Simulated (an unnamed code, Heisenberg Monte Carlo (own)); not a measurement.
## From J_ij to an ordering temperature, by hand: KFeF3

The couplings of KFeF3 come from one DFT run. What ordering temperature do they give in mean field, and can the program's values be reproduced by hand?

Calculated with the unnamed code; PBEsol with U = 4.5 eV on Fe d; plane-wave spin-polarised DFT, collinear, PAW, exchange couplings from one run's states; PAW set soft_1.

In doubt: couplings from runs with rigid moments are approximate, which bears on exchange couplings and what follows from them.

### Step 1. The structure

It takes space group Pm-3m (No. 221, cubic). The conventional cell has a = 4.120 Å, b = 4.120 Å, c = 4.120 Å, α = 90.00°, β = 90.00°, γ = 90.00°. K has 12 F at 2.91 Å nearest. Nearest to Fe lie 6 F at 2.06 Å. Nearest to F lie 2 Fe at 2.06 Å and 4 K at 2.91 Å. Farther neighbours and most contacts between anions are not listed.

As a file:

```cif
data_structure
_symmetry_space_group_name_H-M 'Pm-3m'
_symmetry_Int_Tables_number 221
_cell_length_a 4.1198
_cell_length_b 4.1198
_cell_length_c 4.1198
_cell_angle_alpha 90.000
_cell_angle_beta 90.000
_cell_angle_gamma 90.000
_cell_volume 69.92
loop_
_atom_site_label
_atom_site_type_symbol
_atom_site_symmetry_multiplicity
_atom_site_Wyckoff_symbol
_atom_site_fract_x
_atom_site_fract_y
_atom_site_fract_z
_atom_site_occupancy
K1 K 1 b 0.50000 0.50000 0.50000 1
Fe1 Fe 1 a 0.00000 0.00000 0.00000 1
F1 F 3 d 0.50000 0.00000 0.00000 1
```

### Step 2. The couplings

input.yaml reads:

```yaml
crystal:
  lattice:
    - [8.2396, 0.0, 0.0]
    - [4.1198, 4.1198, 0.0]
    - [4.1198, 0.0, 4.1198]
  atoms:
    - { symbol: K, position: [0.75, 0.5, 0.5] }
    - { symbol: K, position: [0.25, 0.5, 0.5] }
    - { symbol: Fe, position: [0.0, 0.0, 0.0], spin: 3.4 }
    - { symbol: Fe, position: [0.5, 0.0, 0.0], spin: -3.4 }
    - { symbol: F, position: [0.25, 0.0, 0.0] }
    - { symbol: F, position: [0.75, 0.0, 0.0] }
    - { symbol: F, position: [0.75, 0.5, 0.0] }
    - { symbol: F, position: [0.25, 0.5, 0.0] }
    - { symbol: F, position: [0.75, 0.0, 0.5] }
    - { symbol: F, position: [0.25, 0.0, 0.5] }
magnetization:
  spin_polarized: true
kpoints:
  mp_grid: { grid: [4, 8, 8] }
  band_path:
    path:
      - [0.0, 0.0, 0.0]
      - [0.0, 0.5, 0.0]
      - [0.25, 0.625, 0.25]
      - [0.75, 0.75, 0.375]
      - [0.0, 0.0, 0.0]
      - [0.5, 0.5, 0.5]
      - [0.5, 0.75, 0.25]
    npoints: 11
hamiltonian:
  xc: pbesol
  hubbard:
    sites: [{ species: Fe, l: d, u_eff: 4.5, starting_ns: occupation_matrices }]
    projectors: ortho-atomic
  pseudopotentials: { kind: paw, paw: { folder: soft_1 }, xc_functional: pbe }
scf:
  occupations: { method: fermi_dirac, width: 0.05 }
  lower_state_search: "off"
output:
  write_bands: true
  eigenstates:
    nscf_kmesh: { grid: [4, 8, 8] }
    top_band: c92
    exchange_couplings: { magnetic: [{ species: Fe }] }
checkpoint:
  read: ground.run
```

The run is started by

```sh
$ dft run input.yaml --threads 4 --pin off --max-ram 8192MiB --backend cpu --events-out ev --progress --plain --runs-dir out
```

Numbers of over 12 decimals in the logs are rounded to 6 here.

The program printed:

```text
[...]
k-point 0 ↑: bands = [... 42 lower, 3.5204, 4.0364, 4.4208, 5.8272, 9.2387, 9.8708, 9.9873, 10.8159, ... 10 higher]
  k-point 1 ↑: bands = [... 42 lower, 3.5972, 4.0635, 4.4250, 5.8191, 9.5039, 9.8728, 9.9904, 10.7524, ... 10 higher]
  k-point 2 ↑: bands = [... 42 lower, 3.7448, 4.0097, 4.4026, 5.8101, 9.8639, 10.0030, 10.1240, 10.7219, ... 10 higher]
  k-point 85 ↓: bands = [... 42 lower, 3.9668, 4.0535, 4.3165, 5.8187, 9.8316, 10.0260, 10.5709, 11.1415, ... 10 higher]
Occupation matrices written to <dir>
[key lines of the parts left out:]
SCF converged after 11 iterations
Magnetization: 0.0000 μB (46.0000 up, 46.0000 down)
Free energy (F): -16736.784352 eV
Fermi energy:    7.655927 eV
```

The job ended after 9.1 min (4 threads of INTEL XEON PLATINUM 8581C at 2.10GHz (Emerald Rapids), shared host; peak memory 2.9 GiB).

This run about the antiferromagnetic state, at constrained moments, gave the couplings below. The convention is E = −Σ J_ij e_i·e_j over ordered pairs of unit vectors, so every pair counts twice and J > 0 favours parallel moments. The Fe atoms that carry the moments see the same couplings, so one of them stands for all; s is +1 for neighbours whose moment is parallel in this state and −1 for opposed ones.

```csv
distance (Å),neighbours z,s,J (meV)
4.12,6,-1,-3.5
5.83,4,+1,-0.0311
5.83,8,+1,-0.0399
```

Shells beyond 5.83 Å are left out: from this cut on the running sum stays, over the next shells, within 2.5 % of the sum out to 10.1 Å, so closeness to the program's value is partly built in; the exercise shows the formula.

### Step 3. The molecular field

In mean field each spin sees h = 2 J₀ m along its own direction, with J₀ = Σ z s J (the 2 comes from counting each pair twice). For classical unit spins m = coth x − 1/x with x = h/k_BT, which is x/3 for small x, so order sets in at k_BT = 2 J₀/3.

| distance (Å) | z × s × J | term (meV) | running J₀ (meV) | 2 J₀/3k_B (K) |
| --- | --- | --- | --- | --- |
| 4.12 | 6 × (-1) × (-3.5) | 21 | 21 | 162 |
| 5.83 | 4 × (+1) × (-0.0311) | -0.124 | 20.9 | 162 |
| 5.83 | 8 × (+1) × (-0.0399) | -0.319 | 20.6 | 159 |

With k_B = 0.08617 meV/K: T = 2 × 20.56 / (3 × 0.08617) = 159 K. The program, summing all shells, gives 160 K.

### Step 4. Energies of other orders

The energy of a collinear order is −Σ z s J a spin, with the signs s of that order. Summed by program over every pair out to 10.1 Å, against the free energies of self-consistent runs at a smearing of 0.05 eV (meV a magnetic atom, above «antiferro q=(1/2,1/2,1/2) +−»; q in fractions of the reciprocal vectors of the smallest cell):

| typed order | from the couplings | self-consistent | largest moment (μB) |
| --- | --- | --- | --- |
| antiferro q=(0,1/2,1/2) +− | 13.4 | 13.1 | 3.44 |
| antiferro q=(0,0,1/2) +− | 27.4 | 27.7 | 3.45 |
| ferro + | 42.0 | 43.0 | 3.46 |

### Step 5. Summary of results

| Property | Result |
| --- | --- |
| J₀ from the table | 20.6 meV |
| mean-field temperature by hand | 159 K |
| mean-field temperature of the program | 160 K |

**Reading.** The table gives J₀ = 20.6 meV and a mean-field temperature of 159 K, 0.67 % from the program's value. Summed by distance, the neighbours at 4.12 Å support the order most, with 21 meV. The couplings miss the energies of the other orders by up to 2 %; leaving out the last 1 Å of pairs moves the sums by under 0.01 meV. Fluctuations lower the estimate: 105 K by Tyablikov, 112 K by Monte Carlo (own code), smoothed heat-capacity peak and 122 K by its susceptibility peak, against 160 K in mean field.

What this leaves open: In sibling runs with other settings (the kind of rotation, the Hubbard U and strain; 12 of 12 at rigid moments) the mean-field temperature, where this order stays the lowest by its couplings, runs from 109 to 295 K; it is not, or not firmly, in 1 (U = 0). This exercise is set only for crystals whose listed pairs give the program's mean-field value within 4 %, so that agreement is no test of the method. Temperatures are for classical spins of fixed length. The cell is a database entry; whether it is the phase that this substance takes at low temperature was not checked, so the results belong to this structure alone. The program's own search for lower states was off in the run that this rests on.

[Logs and program files are shortened in this print: banners, set-up blocks, solver, clock and traceback lines can be left out without a mark of their own.]

[Logs are printed without paths, hosts, clocks, repeated set-up lines and the standing remarks that a program may print on its own settings, such as how far it seeks lower states.]

[Hosts, paths, dates, database ids (printed as entryN), source tags and the programs' standing remarks are cut or masked in the printed files.]

[Where a cell is said to come from a database of computed structures, the database is the Materials Project.]
